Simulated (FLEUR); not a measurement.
# Fixed-spin-moment curve of Fe3Ge with FLEUR

Wanted: E(M) for Fe3Ge, with its minima.

Main program and level: FLEUR MaX-R8.1; PBE; all-electron FLAPW, Dirac cores, scalar-relativistic bands.

Most raw output is cut from this account.

## (1) The starting structure

The structure is cubic, space group Pm-3m (No. 221). Conventional cell: a = 3.661 Å, b = 3.661 Å, c = 3.661 Å, α = 90.00°, β = 90.00°, γ = 90.00°. Fe has 4 Ge at 2.59 Å and 8 Fe at 2.59 Å nearest. Ge has 12 Fe at 2.59 Å nearest. Farther neighbours are not listed.

As a file:

```xyz
4
Lattice="3.6605 0.0000 0.0000 0.0000 3.6605 0.0000 0.0000 0.0000 3.6605" Properties=species:S:1:pos:R:3 pbc="T T T"
Fe    0.0000    1.8303    1.8303
Fe    1.8303    1.8303    0.0000
Fe    1.8303    0.0000    1.8303
Ge    0.0000    0.0000    0.0000
```

The cell comes from a database of computed structures and need not be the stable phase.

## (2) The free run

The free run tells which range of moments is worth scanning.

inpgen writes inp.xml from crystal.txt; cutoffs, mixing, functional, smearing and local orbitals are then set in the file. The k list default-1 (kpts.xml, not shown) is a Γ-centred 8×8×8 mesh; where the ranks do not divide the number of points, some are split in two of half the weight.

Contents of inp.xml:

```
<?xml version="1.0" encoding="UTF-8" standalone="no"?>
<fleurInput fleurInputVersion="0.39">
   <comment>
      Fe3Ge
   </comment>
   <calculationSetup>
      <cutoffs Kmax="3.6" Gmax="10.8" GmaxXC="10.8" numbands="0"/>
      <scfLoop itmax="90" minDistance="0.00002" maxIterBroyd="15" imix="Anderson" alpha="0.05" precondParam="0.0" spinf="2.0" sdNocoIR="T"/>
      <coreElectrons ctail="T" frcor="F" kcrel="0" coretail_lmax="0"/>
      <xcFunctional name="pbe" relativisticCorrections="F"/>
      <magnetism jspins="2"/>
      <soc l_soc="F" theta="0.0" phi="0.0" spav="F"/>
      <expertModes spex="0" secvar="F"/>
      <geometryOptimization l_f="F" forcealpha="1.0" forcemix="BFGS" epsdisp="0.00001" epsforce="0.00001"/>
      <ldaU l_linMix="F" mixParam="0.05" spinf="1.0"/>
   </calculationSetup>
   <cell>
      <bzIntegration valenceElectrons="62.0" mode="hist" fermiSmearingEnergy="0.00110248">
         <kPointListSelection listName="default-1"/>
         <xi:include xmlns:xi="http://www.w3.org/2001/XInclude" href="kpts.xml"> </xi:include>
      </bzIntegration>
      <xi:include xmlns:xi="http://www.w3.org/2001/XInclude" href="sym.xml"> </xi:include>
      <bulkLattice scale="1.0">
         <bravaisMatrix>
            <row-1>    6.9173434617558840     0.0000000000000000     0.0000000000000000</row-1>
            <row-2>    0.0000000000000000     6.9173434617558840     0.0000000000000000</row-2>
            <row-3>    0.0000000000000000     0.0000000000000000     6.9173434617558840</row-3>
         </bravaisMatrix>
      </bulkLattice>
   </cell>
   <atomSpecies>
      <species name="Iron (Fe) 2.800" element="Fe" atomicNumber="26">
         <mtSphere radius="2.38" gridPoints="787" logIncrement="0.016"/>
         <atomicCutoffs lmax="8" lnonsphr="6"/>
         <electronConfig flipSpins="F">
            <coreConfig>(1s1/2) (2s1/2) (2p1/2) (2p3/2)</coreConfig>
            <valenceConfig>(3s1/2) (3p1/2) (3p3/2) (4s1/2) (3d3/2) (3d5/2)</valenceConfig>
            <stateOccupation state="(3d3/2)" spinUp="1.4" spinDown="1.0"/>
            <stateOccupation state="(3d5/2)" spinUp="3.0" spinDown="0.6"/>
         </electronConfig>
         <energyParameters s="4" p="4" d="3" f="4"/>
         <lo type="SCLO" l="0" n="3" eDeriv="0"/>
         <lo type="SCLO" l="1" n="3" eDeriv="0"/>
      </species>
      <species name="Germanium (Ge)" element="Ge" atomicNumber="32">
         <mtSphere radius="2.38" gridPoints="787" logIncrement="0.016"/>
         <atomicCutoffs lmax="8" lnonsphr="6"/>
         <electronConfig flipSpins="F">
            <coreConfig>(1s1/2) (2s1/2) (2p1/2) (2p3/2) (3s1/2) (3p1/2) (3p3/2)</coreConfig>
            <valenceConfig>(4s1/2) (3d3/2) (3d5/2) (4p1/2) (4p3/2)</valenceConfig>
            <stateOccupation state="(4p1/2)" spinUp="0.333333" spinDown="0.333333"/>
            <stateOccupation state="(4p3/2)" spinUp="0.666667" spinDown="0.666667"/>
         </electronConfig>
         <energyParameters s="4" p="4" d="3" f="4"/>
      </species>
   </atomSpecies>
   <atomGroups>
      <atomGroup species="Iron (Fe) 2.800">
         <relPos label="                   1">.0000000000 1.000/2.000 1.000/2.000</relPos>
         <relPos label="                   2">1.000/2.000 1.000/2.000 .0000000000</relPos>
         <relPos label="                   3">1.000/2.000 .0000000000 1.000/2.000</relPos>
         <force calculate="T" relaxXYZ="TTT"/>
      </atomGroup>
      <atomGroup species="Germanium (Ge)">
         <relPos label="                   4">.0000000000 .0000000000 .0000000000</relPos>
         <force calculate="T" relaxXYZ="TTT"/>
      </atomGroup>
   </atomGroups>
   <output dos="F" band="F" slice="F">
      <bandDOS minEnergy="-.5*Htr" maxEnergy="0.5*Htr" sigma="0.015" storeEVData="T"/>
      <plotting iplot="0" polar="F">
         <plot TwoD="T" vec1="  1.0  0.0  0.0" vec2="  0.0  1.0  0.0" vec3="  0.0  0.0  1.0" zero="  0.0  0.0  0.0" file="plot"/>
      </plotting>
      <moessbauerParams electricFieldGradient="F" isomerShift="F" coreHyperfine="F" valenceHyperfine="F"/>
   </output>
</fleurInput>
```

Contents of crystal.txt:

```
Fe3Ge
&input film=F cartesian=F /
3.66050052000  0.00000000000  0.00000000000
0.00000000000  3.66050052000  0.00000000000
0.00000000000  0.00000000000  3.66050052000
1.8897261246
1.0 1.0 1.0

4
26 0.00000000000  0.50000000000  0.50000000000 : 2.800
26 0.50000000000  0.50000000000  0.00000000000 : 2.800
26 0.50000000000  0.00000000000  0.50000000000 : 2.800
32 0.00000000000  0.00000000000  0.00000000000

&kpt div1=8 div2=8 div3=8 gamma=T /
```

Command:

```bash
OMP_NUM_THREADS=1 inpgen -f crystal.txt > inpgen.log  # inp.xml is then edited as shown
OMP_NUM_THREADS=1 mpirun -n 4 fleur_MPI > fleur.log
```

It took 25 s on 4 MPI ranks of Arm Neoverse V1, shared host; peak memory 0.21 GiB; 99 s of CPU time.

Spin moment in the muffin-tin sphere by atom:

```tsv
atom	spin moment in the muffin-tin sphere (μB)
Fe1	2.27
Fe2	2.27
Fe3	2.27
Ge4	-0.14
```

This step gave:

```
free energy                                                       : -161023.4186 eV
program's band gap on this mesh (in a metal only a level spacing) : 0.02036 eV
magnetization                                                     : 6.561 μB
final state                                                       : ferromagnetic, with opposed induced moments
```

After 23 cycles the largest moment stands at 2.27 μB.

## (3) No spin polarisation

Changes to inp.xml since step 2:

```diff
@@ -10,3 +10,3 @@
       <xcFunctional name="pbe" relativisticCorrections="F"/>
-      <magnetism jspins="2"/>
+      <magnetism jspins="1"/>
       <soc l_soc="F" theta="0.0" phi="0.0" spav="F"/>
@@ -31,3 +31,3 @@
    <atomSpecies>
-      <species name="Iron (Fe) 2.800" element="Fe" atomicNumber="26">
+      <species name="Iron (Fe)" element="Fe" atomicNumber="26">
          <mtSphere radius="2.38" gridPoints="787" logIncrement="0.016"/>
@@ -37,4 +37,4 @@
             <valenceConfig>(3s1/2) (3p1/2) (3p3/2) (4s1/2) (3d3/2) (3d5/2)</valenceConfig>
-            <stateOccupation state="(3d3/2)" spinUp="1.4" spinDown="1.0"/>
-            <stateOccupation state="(3d5/2)" spinUp="3.0" spinDown="0.6"/>
+            <stateOccupation state="(3d3/2)" spinUp="1.200000" spinDown="1.200000"/>
+            <stateOccupation state="(3d5/2)" spinUp="1.800000" spinDown="1.800000"/>
          </electronConfig>
@@ -57,3 +57,3 @@
    <atomGroups>
-      <atomGroup species="Iron (Fe) 2.800">
+      <atomGroup species="Iron (Fe)">
          <relPos label="                   1">.0000000000 1.000/2.000 1.000/2.000</relPos>
```

Contents of crystal.txt:

```
Fe3Ge
&input film=F cartesian=F /
3.66050052000  0.00000000000  0.00000000000
0.00000000000  3.66050052000  0.00000000000
0.00000000000  0.00000000000  3.66050052000
1.8897261246
1.0 1.0 1.0

4
26 0.00000000000  0.50000000000  0.50000000000
26 0.50000000000  0.50000000000  0.00000000000
26 0.50000000000  0.00000000000  0.50000000000
32 0.00000000000  0.00000000000  0.00000000000

&kpt div1=8 div2=8 div3=8 gamma=T /
```

Run time: 12 s. Hardware: 4 MPI ranks; peak memory 0.19 GiB; 48 s of CPU time.

Numbers from this step:

```
free energy                                                       : -161021.9423 eV
program's band gap on this mesh (in a metal only a level spacing) : 0.01079 eV
final state                                                       : non-magnetic (no spin polarisation)
```

Its energy lies +1476.3 meV a cell from the free run's.

## (4) Moment fixed at 6.643 μB

Two Fermi energies hold the total moment; the run starts from the free run's density.

Changes to inp.xml since step 3:

```diff
@@ -10,3 +10,3 @@
       <xcFunctional name="pbe" relativisticCorrections="F"/>
-      <magnetism jspins="1"/>
+      <magnetism jspins="2" fixed_moment="6.643"/>
       <soc l_soc="F" theta="0.0" phi="0.0" spav="F"/>
@@ -31,3 +31,3 @@
    <atomSpecies>
-      <species name="Iron (Fe)" element="Fe" atomicNumber="26">
+      <species name="Iron (Fe) 2.800" element="Fe" atomicNumber="26">
          <mtSphere radius="2.38" gridPoints="787" logIncrement="0.016"/>
@@ -37,4 +37,4 @@
             <valenceConfig>(3s1/2) (3p1/2) (3p3/2) (4s1/2) (3d3/2) (3d5/2)</valenceConfig>
-            <stateOccupation state="(3d3/2)" spinUp="1.200000" spinDown="1.200000"/>
-            <stateOccupation state="(3d5/2)" spinUp="1.800000" spinDown="1.800000"/>
+            <stateOccupation state="(3d3/2)" spinUp="1.4" spinDown="1.0"/>
+            <stateOccupation state="(3d5/2)" spinUp="3.0" spinDown="0.6"/>
          </electronConfig>
@@ -57,3 +57,3 @@
    <atomGroups>
-      <atomGroup species="Iron (Fe)">
+      <atomGroup species="Iron (Fe) 2.800">
          <relPos label="                   1">.0000000000 1.000/2.000 1.000/2.000</relPos>
```

Command:

```bash
OMP_NUM_THREADS=1 mpirun -n 4 fleur_MPI > fleur.log
```

Run time: 14 s. Hardware: 4 MPI ranks; peak memory 0.21 GiB; 57 s of CPU time.

This step gave:

```
magnetization : 6.643 μB
```

Its energy lies +1.5 meV a cell from the free run's.

## (5) Moment fixed at 5.536 μB

Changes to inp.xml since step 4:

```diff
@@ -10,3 +10,3 @@
       <xcFunctional name="pbe" relativisticCorrections="F"/>
-      <magnetism jspins="2" fixed_moment="6.643"/>
+      <magnetism jspins="2" fixed_moment="5.536"/>
       <soc l_soc="F" theta="0.0" phi="0.0" spav="F"/>
```

It took 19 s on 4 MPI ranks; peak memory 0.21 GiB; 77 s of CPU time.

This step gave:

* magnetization: 5.536 μB

Its energy lies +164.4 meV a cell from the free run's.

## (6) Moment fixed at 7.75 μB

Changes to inp.xml since step 5:

```diff
@@ -10,3 +10,3 @@
       <xcFunctional name="pbe" relativisticCorrections="F"/>
-      <magnetism jspins="2" fixed_moment="5.536"/>
+      <magnetism jspins="2" fixed_moment="7.75"/>
       <soc l_soc="F" theta="0.0" phi="0.0" spav="F"/>
```

Run time: 16 s. Hardware: 4 MPI ranks; peak memory 0.21 GiB; 65 s of CPU time.

Read from the output:

```
magnetization : 7.75 μB
```

Its energy lies +154.5 meV a cell from the free run's.

## (7) The curve

The other moments were run in the same way.

Table of energy over the lowest by total spin moment:

```tsv
total spin moment (μB a cell)	energy over the lowest (meV a cell)
0.00	1476
1.11	1375
2.21	1101
3.32	753
4.43	418
5.54	164
6.56	0
6.64	1.52
7.75	154
8.86	726
```

Moment, largest sphere moment against total spin moment:

```tsv
total spin moment (μB a cell)	moment, largest sphere moment (μB)
0.00	0
1.11	0.397
2.21	0.782
3.32	1.15
4.43	1.53
5.54	1.92
6.56	2.27
6.64	2.29
7.75	2.63
8.86	2.93
```

## (8) Outcome

- moment of the free run: 6.56 μB a cell
- moment of the lowest point: 6.56 μB a cell
- energy of the spinless run: 1476 meV a cell over the lowest

**Reading.** The lowest point lies 1476 meV a cell under the spinless run, in free energy at a smearing of 0.03 eV. The point at zero is the spinless run. Opposed orders, which also have no total moment, were not run.

[Logs and program files are shortened in this print: banners, set-up blocks, solver, clock and traceback lines can be left out without a mark of their own.]

[Logs are printed without paths, hosts, clocks, repeated set-up lines and the standing remarks that a program may print on its own settings, such as how far it seeks lower states.]

[Hosts, paths, dates, database ids (printed as entryN), source tags and the programs' standing remarks are cut or masked in the printed files.]

[Where a cell is said to come from a database of computed structures, the database is the Materials Project.]
